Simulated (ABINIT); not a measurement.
# In2S3 (R-3c): G0W0 with ABINIT, start to end, part 3 of 3

Wanted: ground state, empty states, screening and self-energy for In2S3 (R-3c).

ABINIT 10.8.3; PBEsol and many-body steps on it, plane waves. Known limits of the many-body steps: not at the basis limit; mesh may overstate the screening; no spin-orbit coupling; coarse k mesh.

So far. Step 4 (Empty states on the mesh, 2×2×2 mesh, 203 bands): On this mesh the gap is 0.622 eV. The earlier step found 0.481 eV, so this mesh misses an edge. Step 5 (Screening, 2×2×2 mesh, 185 bands, screening to 87.1 eV): Local fields lower ε∞ by 5 %. On a Γ-centred mesh this coarse the value itself is usually too large, while a short band sum pulls it down.

### Step 6. Self-energy, 2×2×2 mesh, 185 bands, screening to 87.1 eV

The self-energy is evaluated for the states that the input lists, and the levels follow from it, in one-shot runs by the linearised quasiparticle equation.

This step: G0W0 on PBEsol, plane waves, norm-conserving pseudopotentials.

Input file run.abi:

```
acell 3*1.0 Angstrom
rprim 
  3.280500000020 1.893997558088 5.856666666700
  -3.280500000020 1.893997558088 5.856666666700
  0.000000000000 -3.787995116177 5.856666666700
ntypat 2
znucl 49 16
natom 10
typat 1 1 1 1 2 2 2 2 2 2
xred 
  0.355000000000 0.355000000000 0.355000000000
  0.145000000000 0.145000000000 0.145000000000
  0.645000000000 0.645000000000 0.645000000000
  0.855000000000 0.855000000000 0.855000000000
  0.560000000000 0.940000000000 0.250000000000
  0.250000000000 0.560000000000 0.940000000000
  0.940000000000 0.250000000000 0.560000000000
  0.440000000000 0.060000000000 0.750000000000
  0.750000000000 0.440000000000 0.060000000000
  0.060000000000 0.750000000000 0.440000000000
pp_dirpath "pseudos"
pseudos "In.upf, S.upf"
ecut 33
ngkpt 2 2 2
nshiftk 1
shiftk 0 0 0
kptopt 1
chksymbreak 0
istwfk *1
occopt 1
irdwfk 1
optdriver 4
nband 185
gwcalctyp 0
ecutsigx 33
symsigma 1
nkptgw 2
kptgw 
  0.5000000000 0.0000000000 0.0000000000
  0.0000000000 0.0000000000 0.0000000000
bdgw 
  59 62
  59 62
ecuteps 3.2
irdscr 1
ppmodel 1
indata_prefix "in"
outdata_prefix "out"
tmpdata_prefix "tmp"
```

On the command line:

```sh
> OMP_NUM_THREADS=1 mpirun -n 8 abinit run.abi > log
```

Numbers of over 12 decimals in the logs are rounded to 6 here.

Log:

```text
.Version 10.8.3 of ABINIT. v10.8.2 released Aug 2026.

 Symmetries : space group R-3 c (#167); Bravais hR (rhombohedral)
[... echo of the input left out ...]
== DATASET  1 ==================================================================
-   mpi_nproc: 8, omp_nthreads: 1 (-1 if OMP is not activated)

--- !DatasetInfo
iteration_state: {dtset: 1, }
dimensions: {natom: 10, nkpt: 4, mband: 185, nsppol: 1, nspinor: 1, nspden: 1, mpw: 13350, }
cutoff_energies: {ecut:  33.0, pawecutdg:  -1.0, }
electrons: {nelect:   1.20000000E+02, charge:   0.00000000E+00, occopt:   1.00000000E+00, tsmear:   1.00000000E-02, }

 SIGMA: Calculation of the GW corrections

 Based on a program developped by R.W. Godby, V. Olevano, G. Onida, and L. Reining.
 Incorporated in ABINIT by V. Olevano, G.-M. Rignanese, and M. Torrent.
.Using double precision arithmetic ; gwpc =  8

[... cell and pseudopotentials left out ...]
--------------------------------------------------------------------------------

 ==== K-mesh for the wavefunctions ====
 Number of points in the irreducible wedge :     4
[... list of points left out ...]
 Together with 12 symmetry operations and time-reversal symmetry
 yields     8 points in the full Brillouin Zone.

 ==== Q-mesh for screening function ====
 Number of points in the irreducible wedge :     4
[... list of points left out ...]
 Together with 12 symmetry operations and time-reversal symmetry
 yields     8 points in the full Brillouin Zone.

 vcoul_init : cutoff-mode = AUXILIARY_FUNCTION
 q-points for optical limit:   1
     1)      0.000010    0.000020    0.000030
 setmesh: FFT mesh size selected  =    72x   72x   72
          total number of points  =       373248

 Number of electrons calculated from density =  120.0000; Expected =  120.0000
 average of density, n =  0.081445
 r_s =    1.4311
 omega_plasma =   27.5288 [eV]

 === KS Band Gaps ===
  >>>> For spin  1
   Minimum direct gap =   0.6976 [eV], located at k-point      :   0.0000  0.0000  0.0000
   Fundamental gap    =   0.6219 [eV], Top of valence bands at :   0.5000  0.0000  0.0000
                                       Bottom of conduction at :   0.0000  0.0000  0.0000
 SIGMA fundamental parameters:
 PLASMON POLE MODEL  1
 number of plane-waves for SigmaX                13277
 number of plane-waves for SigmaC and W            405
 number of plane-waves for wavefunctions         13277
 number of bands                                   185
 number of independent spin polarizations            1
 number of spinorial components                      1
 number of k-points in IBZ                           4
 number of q-points in IBZ                           4
 number of symmetry operations                      12
 number of k-points in BZ                            8
 number of q-points in BZ                            8
 number of frequencies for dSigma/dE                 9
 frequency step for dSigma/dE [eV]                0.25
 number of omega for Sigma on real axis              0
 max omega for Sigma on real axis  [eV]           0.00
 zcut for avoiding poles [eV]                     0.10

 EPSILON^-1 parameters (SCR file):
 dimension of the eps^-1 matrix on file            405
 dimension of the eps^-1 matrix used               405
 number of plane-waves for wavefunctions         13277
 number of bands                                   185
 number of q-points in IBZ                           4
 number of frequencies                               2
 number of real frequencies                          1
 number of imag frequencies                          1

 matrix elements of self-energy operator (all in [eV])

 Perturbative Calculation

--- !SelfEnergy_ee
iteration_state: {dtset: 1, }
kpoint     : [   0.500,    0.000,    0.000, ]
spin       : 1
KS_gap     :    2.403
QP_gap     :    3.222
Delta_QP_KS:    0.819
data: !SigmaeeData |
     Band     E0 <VxcDFT>   SigX SigC(E0)      Z dSigC/dE  Sig(E)    E-E0       E
       59   4.609 -13.432 -15.824   2.540   0.774  -0.292 -13.318   0.114   4.723
       60   4.609 -13.432 -15.824   2.540   0.774  -0.292 -13.318   0.114   4.723
       61   7.012 -12.716  -8.745  -2.804   0.799  -0.251 -11.783   0.933   7.945
       62   7.012 -12.716  -8.745  -2.804   0.799  -0.251 -11.783   0.933   7.945

--- !SelfEnergy_ee
iteration_state: {dtset: 1, }
kpoint     : [   0.000,    0.000,    0.000, ]
spin       : 1
KS_gap     :    0.698
QP_gap     :    1.720
Delta_QP_KS:    1.023
data: !SigmaeeData |
     Band     E0 <VxcDFT>   SigX SigC(E0)      Z dSigC/dE  Sig(E)    E-E0       E
       59   4.533 -13.218 -15.668   2.582   0.773  -0.294 -13.116   0.102   4.636
       60   4.533 -13.218 -15.668   2.582   0.773  -0.294 -13.116   0.102   4.636
       61   5.231 -13.694  -9.497  -2.797   0.804  -0.244 -12.569   1.125   6.356
       62   6.999 -12.982  -9.267  -2.592   0.793  -0.261 -12.091   0.890   7.889

== END DATASET(S) ==============================================================
================================================================================

 -outvars: echo values of variables after computation  --------
           etotal      0.0000000000E+00
            nband         185
             nkpt           4
          spgroup         167
 [... the other variables as echoed above ...]

 Calculation completed.
```

Elapsed: 26 s, on 8 MPI ranks of Arm Neoverse N1, shared host; peak memory 3.5 GiB; 3.5 min of CPU time.

Numbers from this step:

| Quantity | Value |
| --- | --- |
| G0W0 gap on the points computed | 1.633 eV |
| starting gap on the mesh | 0.6218 eV |
| k of the valence top | 0.5, 0, 0 |
| k of the conduction bottom | 0, 0, 0 |
| Z at the valence top | 0.774 |
| Z at the conduction bottom | 0.804 |
| least direct G0W0 gap on the computed points | 1.720 eV |

The gap on the mesh goes from 0.62 eV to 1.63 eV, a correction of +1.01 eV. The start differs from the 0.48 eV found before because the two sample other k points.

Limits: finite bands, cutoff and mesh; no spin-orbit coupling; coarse k mesh. v1 is the top filled band, c1 the lowest empty one. Levels before and after the correction, in eV, zero at the valence-band top of each column:

|  | conduction bottom | valence top |
| --- | --- | --- |
| Kohn-Sham | 0.62 | 0.00 |
| G0W0 | 1.63 | 0.00 |

|  | level | energy (eV) |
| --- | --- | --- |
| Kohn-Sham | (0.5 0 0) v2-v1 | 0.000 |
| Kohn-Sham | (0.5 0 0) c1-c2 | 2.403 |
| Kohn-Sham | Γ v2-v1 | -0.076 |
| Kohn-Sham | Γ c1 | 0.622 |
| Kohn-Sham | Γ c2 | 2.390 |
| G0W0 | (0.5 0 0) v2-v1 | 0.000 |
| G0W0 | (0.5 0 0) c1-c2 | 3.222 |
| G0W0 | Γ v2-v1 | -0.087 |
| G0W0 | Γ c1 | 1.633 |
| G0W0 | Γ c2 | 3.166 |

### Step 7. Where the time went

Times are wall times on the hardware named with each run, good to a factor of about two.

| step | time | share | memory (GiB) |
| --- | --- | --- | --- |
| ground state | 4 min | 28 % | 1.6 |
| bands along the symmetry lines | 3.1 min | 21 % | 1.1 |
| empty states on the mesh | 3.1 min | 21 % | 0.59 |
| screening | 4 min | 27 % | 6.4 |
| self-energy | 26 s | 3 % | 3.5 |

### Step 8. Summary of results

| Property | Result |
| --- | --- |
| PBEsol gap | 0.47 eV, indirect |
| G0W0 gap on the mesh | 1.63 eV |
| G0W0 gap over the zone (rigid shift) | 1.48 eV |
| GW settings | 2×2×2 mesh, 185 bands, screening to 87.1 eV, Godby-Needs plasmon pole |
| known limits | not at the basis limit; mesh may overstate the screening; no spin-orbit coupling; coarse k mesh |

In words: G0W0 moves the gap on the mesh from 0.62 eV to 1.63 eV (+1.01 eV), with Z of 0.77 and 0.80 at the edges. The mesh misses the band edges by 0.15 eV in all; a rigid shift gives 1.48 eV for the zone. Local fields lower the RPA ε∞ on this mesh from 43.56 to 41.32; a Γ-centred mesh this coarse tends to raise both, most where the direct gap is narrow, while a short band sum lowers them. Only 2 of the mesh's irreducible points were corrected, so a valley elsewhere could overtake. Bands and cutoff are finite, so the gap is not at the basis limit. The miss can reach some tenths of an eV and take either sign; the mesh is an error of its own. In the G0W0 run levels were corrected at 2 k points alone, so a gap called «on the mesh» is the least over those, and an edge elsewhere would be missed. A denser mesh or path gives a starting gap of 0.47 eV: the GW mesh misses a band edge, so its gaps are not the fundamental one. The 2×2×2 mesh is coarse for this cell, which bears on the long-range parts of exchange and screening. The RPA ε∞ on this mesh reaches over 25; with a narrow direct gap a coarse mesh can overstate it, and the correction is then too small. The many-body steps are scalar-relativistic: spin-orbit coupling is not in them.

[Paths, hosts, dates, memory and timing lines, banners, echoed tables and standing remarks are left out of the program output.]

[Logs are printed without paths, hosts, clocks, repeated set-up lines and the standing remarks that a program may print on its own settings, such as how far it seeks lower states.]

[Runs of the session that timed out or met a known fault of the program may be left out.]

[Hosts, paths, dates, database ids (printed as entryN), source tags and the programs' standing remarks are cut or masked in the printed files.]

[G0W0 gaps are taken among the corrected bands and points alone; a level outside them can change the order at an edge.]

[Where the unnamed code stands beside ABINIT at settings called matched, ABINIT's density can come from a denser mesh and the files from another edition; pairs whose starting gaps differed by over 0.03 eV were left out, so agreement reads better than it is.]
